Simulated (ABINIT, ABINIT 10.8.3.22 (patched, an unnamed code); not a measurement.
## LiF (Griceite): G0W0 on several meshes in ABINIT

Aim: the GW shift of LiF (Griceite) against the k mesh.

Main program and level: ABINIT 10.8.3.22 (patched build); LDA and many-body steps on it, plane waves.

Report form: the programs' logs are mostly left out.

## 1. Set-up

The structure is cubic, space group Fm-3m (No. 225). Conventional cell: a = 4.028 Å, b = 4.028 Å, c = 4.028 Å, α = 90.00°, β = 90.00°, γ = 90.00°. Li has 6 F at 2.01 Å nearest. Nearest to F lie 6 Li at 2.01 Å. Farther neighbours and most contacts between anions are not listed.

The cell and positions come from the Crystallography Open Database and are kept as given unless a step says otherwise.

## 2. Empty states on the mesh, 6×6×6 mesh, 57 bands

This step: ABINIT 10.8.3.22 (patched build); DFT, LDA, plane waves, norm-conserving pseudopotentials.

The sums over transitions need many empty states on a uniform mesh; this step solves for them.

File run.abi:

```
acell 3*1.0 Angstrom
rprim 
  0.000000000000 2.014000000000 2.014000000000
  2.014000000000 0.000000000000 2.014000000000
  2.014000000000 2.014000000000 -0.000000000000
ntypat 2
znucl 3 9
natom 2
typat 1 2
xred 
  0.000000000000 0.000000000000 0.000000000000
  0.500000000000 0.500000000000 0.500000000000
pp_dirpath "pseudos"
pseudos "Li.upf, F.upf"
ecut 36
ngkpt 6 6 6
nshiftk 1
shiftk 0 0 0
kptopt 1
chksymbreak 0
iscf -2
irdden 1
istwfk *1
nband 57
nbdbuf 4
tolwfr 1e-09
nstep 60
prtvol 0
indata_prefix "in"
outdata_prefix "out"
tmpdata_prefix "tmp"
```

On the command line:

```console
$ abinit run.abi > log
```

It took 16 s on 1 MPI rank of Arm Neoverse V1, shared host; peak memory 0.07 GiB.

This step gave:

- gap: 8.864 eV
- k of the valence top: 0, 0, 0
- k of the conduction bottom: 0, 0, 0
- least direct gap: 8.864 eV
- k points computed: 16
- lowest point of the top converged band, above the valence top: 100.4416 eV

On this mesh the gap is 8.864 eV.

The density comes from a self-consistent run that is not shown.

## 3. Screening, 6×6×6 mesh, 24 bands, screening to 141.5 eV

The RPA dielectric matrix is built and inverted for each q.

This step: RPA screening on LDA, plane waves, norm-conserving pseudopotentials.

run.abi, as its differences from that of step 2:

```diff
@@ -20,10 +20,11 @@
 chksymbreak 0
-iscf -2
-irdden 1
 istwfk *1
-nband 57
-nbdbuf 4
-tolwfr 1e-09
-nstep 60
-prtvol 0
+occopt 1
+irdwfk 1
+optdriver 3
+nband 24
+ecuteps 5.2
+inclvkb 2
+awtr 1
+symchi 1
 indata_prefix "in"
```

On the command line:

```console
$ abinit run.abi > log
```

Wall time 14 s (1 MPI rank); peak memory 0.11 GiB.

This step gave:

- ε∞ with local fields, on this mesh, along the program's q direction: 2.022
- the same without local fields: 2.114
- plasma frequency: 29.05 eV
- plane waves in the screening matrix: 59

Local fields lower ε∞ by 4 %.

## 4. 6×6×6

The self-energy is evaluated for the states that the input lists, and the levels follow from it, in one-shot runs by the linearised quasiparticle equation.

This step: G0W0 on LDA, plane waves, norm-conserving pseudopotentials.

run.abi, as its differences from that of step 3:

```diff
@@ -23,8 +23,15 @@
 irdwfk 1
-optdriver 3
+optdriver 4
 nband 24
+gwcalctyp 0
+ecutsigx 36
+symsigma 1
+nkptgw 1
+kptgw 
+  0.0000000000 0.0000000000 0.0000000000
+bdgw 
+  3 9
 ecuteps 5.2
-inclvkb 2
-awtr 1
-symchi 1
+irdscr 1
+ppmodel 1
 indata_prefix "in"
```

On the command line:

```console
$ abinit run.abi > log
```

Run time: 2.4 s. Hardware: 1 MPI rank; peak memory 0.13 GiB.

This step gave:

| Item | Value |
| --- | --- |
| G0W0 gap on the points computed | 13.53 eV |
| starting gap on the mesh | 8.864 eV |
| k of the valence top | 0, 0, 0 |
| k of the conduction bottom | 0, 0, 0 |
| Z at the valence top | 0.827 |
| Z at the conduction bottom | 0.89 |
| least direct G0W0 gap on the computed points | 13.53 eV |

The gap on the mesh goes from 8.86 eV to 13.53 eV, a correction of +4.66 eV.

## 5. Empty states on the mesh, 4×4×4 mesh, 28 bands

This step: DFT, LDA, plane waves, norm-conserving pseudopotentials.

run.abi, as its differences from that of step 4:

```diff
@@ -15,3 +15,3 @@
 ecut 36
-ngkpt 6 6 6
+ngkpt 4 4 4
 nshiftk 1
@@ -20,18 +20,10 @@
 chksymbreak 0
+iscf -2
+irdden 1
 istwfk *1
-occopt 1
-irdwfk 1
-optdriver 4
-nband 24
-gwcalctyp 0
-ecutsigx 36
-symsigma 1
-nkptgw 1
-kptgw 
-  0.0000000000 0.0000000000 0.0000000000
-bdgw 
-  3 9
-ecuteps 5.2
-irdscr 1
-ppmodel 1
+nband 28
+nbdbuf 4
+tolwfr 1e-09
+nstep 60
+prtvol 0
 indata_prefix "in"
```

On the command line:

```console
$ abinit run.abi > log
```

It took 4.2 s on 1 MPI rank; peak memory 0.06 GiB.

This step gave:

- gap: 8.864 eV
- k of the valence top: 0, 0, 0
- k of the conduction bottom: 0, 0, 0
- least direct gap: 8.864 eV
- k points computed: 8
- lowest point of the top converged band, above the valence top: 58.0618 eV

On this mesh the gap is 8.864 eV.

## 6. Screening, 4×4×4 mesh, 24 bands, screening to 141.5 eV

This step: RPA screening on LDA, plane waves, norm-conserving pseudopotentials.

run.abi, as its differences from that of step 5:

```diff
@@ -20,10 +20,11 @@
 chksymbreak 0
-iscf -2
-irdden 1
 istwfk *1
-nband 28
-nbdbuf 4
-tolwfr 1e-09
-nstep 60
-prtvol 0
+occopt 1
+irdwfk 1
+optdriver 3
+nband 24
+ecuteps 5.2
+inclvkb 2
+awtr 1
+symchi 1
 indata_prefix "in"
```

On the command line:

```console
$ abinit run.abi > log
```

Elapsed: 3.3 s, on 1 MPI rank; peak memory 0.08 GiB.

Numbers from this step:

```yaml
eps_infinity_with_local_fields_on_this_mesh_along_the_program_s_q_direction: 2.038
the_same_without_local_fields: 2.130
plasma_frequency: 29.05 eV
plane_waves_in_the_screening_matrix: 59
```

## 7. 4×4×4

This step: G0W0 on LDA, plane waves, norm-conserving pseudopotentials.

run.abi, as its differences from that of step 6:

```diff
@@ -23,8 +23,15 @@
 irdwfk 1
-optdriver 3
+optdriver 4
 nband 24
+gwcalctyp 0
+ecutsigx 36
+symsigma 1
+nkptgw 1
+kptgw 
+  0.0000000000 0.0000000000 0.0000000000
+bdgw 
+  3 9
 ecuteps 5.2
-inclvkb 2
-awtr 1
-symchi 1
+irdscr 1
+ppmodel 1
 indata_prefix "in"
```

On the command line:

```console
$ abinit run.abi > log
```

Wall time 2 s (1 MPI rank); peak memory 0.09 GiB.

Numbers from this step:

| Property | Result |
| --- | --- |
| G0W0 gap on the points computed | 13.51 eV |
| starting gap on the mesh | 8.864 eV |
| k of the valence top | 0, 0, 0 |
| k of the conduction bottom | 0, 0, 0 |
| Z at the valence top | 0.827 |
| Z at the conduction bottom | 0.89 |
| least direct G0W0 gap on the computed points | 13.51 eV |

Against G0W0 in ABINIT (6×6×6 mesh, 24 bands, screening to 141.5 eV, Godby-Needs plasmon pole), the gap moves by −0.023 eV.

## 8. Empty states on the mesh, 8×8×8 mesh, 28 bands

This step: DFT, LDA, plane waves, norm-conserving pseudopotentials.

run.abi, as its differences from that of step 7:

```diff
@@ -15,3 +15,3 @@
 ecut 36
-ngkpt 4 4 4
+ngkpt 8 8 8
 nshiftk 1
@@ -20,18 +20,10 @@
 chksymbreak 0
+iscf -2
+irdden 1
 istwfk *1
-occopt 1
-irdwfk 1
-optdriver 4
-nband 24
-gwcalctyp 0
-ecutsigx 36
-symsigma 1
-nkptgw 1
-kptgw 
-  0.0000000000 0.0000000000 0.0000000000
-bdgw 
-  3 9
-ecuteps 5.2
-irdscr 1
-ppmodel 1
+nband 28
+nbdbuf 4
+tolwfr 1e-09
+nstep 60
+prtvol 0
 indata_prefix "in"
```

On the command line:

```console
$ abinit run.abi > log
```

Run time: 11 s. Hardware: 1 MPI rank; peak memory 0.07 GiB.

Numbers from this step:

* gap: 8.864 eV
* k of the valence top: 0, 0, 0
* k of the conduction bottom: 0, 0, 0
* least direct gap: 8.864 eV
* k points computed: 29
* lowest point of the top converged band, above the valence top: 57.8343 eV

On this mesh the gap is 8.864 eV.

## 9. Screening, 8×8×8 mesh, 24 bands, screening to 141.5 eV

This step: RPA screening on LDA, plane waves, norm-conserving pseudopotentials.

run.abi, as its differences from that of step 8:

```diff
@@ -20,10 +20,11 @@
 chksymbreak 0
-iscf -2
-irdden 1
 istwfk *1
-nband 28
-nbdbuf 4
-tolwfr 1e-09
-nstep 60
-prtvol 0
+occopt 1
+irdwfk 1
+optdriver 3
+nband 24
+ecuteps 5.2
+inclvkb 2
+awtr 1
+symchi 1
 indata_prefix "in"
```

On the command line:

```console
$ abinit run.abi > log
```

It took 61 s on 1 MPI rank; peak memory 0.17 GiB.

Numbers from this step:

* ε∞ with local fields, on this mesh, along the program's q direction: 2.021
* the same without local fields: 2.113
* plasma frequency: 29.05 eV
* plane waves in the screening matrix: 59

## 10. 8×8×8

This step: G0W0 on LDA, plane waves, norm-conserving pseudopotentials.

run.abi, as its differences from that of step 9:

```diff
@@ -23,8 +23,15 @@
 irdwfk 1
-optdriver 3
+optdriver 4
 nband 24
+gwcalctyp 0
+ecutsigx 36
+symsigma 1
+nkptgw 1
+kptgw 
+  0.0000000000 0.0000000000 0.0000000000
+bdgw 
+  3 9
 ecuteps 5.2
-inclvkb 2
-awtr 1
-symchi 1
+irdscr 1
+ppmodel 1
 indata_prefix "in"
```

On the command line:

```console
$ abinit run.abi > log
```

Run time: 3.3 s. Hardware: 1 MPI rank; peak memory 0.19 GiB.

Numbers from this step:

- G0W0 gap on the points computed: 13.53 eV
- starting gap on the mesh: 8.864 eV
- k of the valence top: 0, 0, 0
- k of the conduction bottom: 0, 0, 0
- least direct G0W0 gap on the computed points: 13.53 eV

Against G0W0 in ABINIT (6×6×6 mesh, 24 bands, screening to 141.5 eV, Godby-Needs plasmon pole), the gap moves by +0.001 eV.

## 11. Side by side

Times are wall times on 1 MPI rank of Arm Neoverse V1, shared host, good to a factor of about two. A run's time includes the screening step that it read.

| run | mesh | bands | screening cutoff (eV) | DFT gap (eV) | gap on the mesh (eV) | direct (eV) | ε∞ used | time |
| --- | --- | --- | --- | --- | --- | --- | --- | --- |
| 6×6×6 | 6×6×6 | 24 | 141.5 | 8.864 | 13.529 | 13.529 | 2.02 | 17 s |
| 4×4×4 | 4×4×4 | 24 | 141.5 | 8.864 | 13.506 | 13.506 | 2.04 | 5.2 s |
| 8×8×8 | 8×8×8 | 24 | 141.5 | 8.864 | 13.530 | 13.530 | 2.02 | 64 s |

## 12. Results

```json
{"6×6×6": "13.529 eV", "4×4×4": "13.506 eV", "8×8×8": "13.530 eV", "known limits": "not at the basis limit; coarse k mesh"}
```

**Reading.** 4×4×4: −0.023 eV against 6×6×6. 8×8×8: no change against 6×6×6. Bands and cutoff are finite, so the gap is not at the basis limit. The miss can reach some tenths of an eV and take either sign; the mesh is an error of its own. In the G0W0 runs levels were corrected at 1 k point alone, so a gap called «on the mesh» is the least over those, and an edge elsewhere would be missed.

[Paths, hosts, dates, memory and timing lines, banners, echoed tables and standing remarks are left out of the program output.]

[Logs are printed without paths, hosts, clocks, repeated set-up lines and the standing remarks that a program may print on its own settings, such as how far it seeks lower states.]

[Runs of the session that timed out or met a known fault of the program may be left out.]

[Hosts, paths, dates, database ids (printed as entryN), source tags and the programs' standing remarks are cut or masked in the printed files.]

[G0W0 gaps are taken among the corrected bands and points alone; a level outside them can change the order at an edge.]

[Where the unnamed code stands beside ABINIT at settings called matched, ABINIT's density can come from a denser mesh and the files from another edition; pairs whose starting gaps differed by over 0.03 eV were left out, so agreement reads better than it is.]
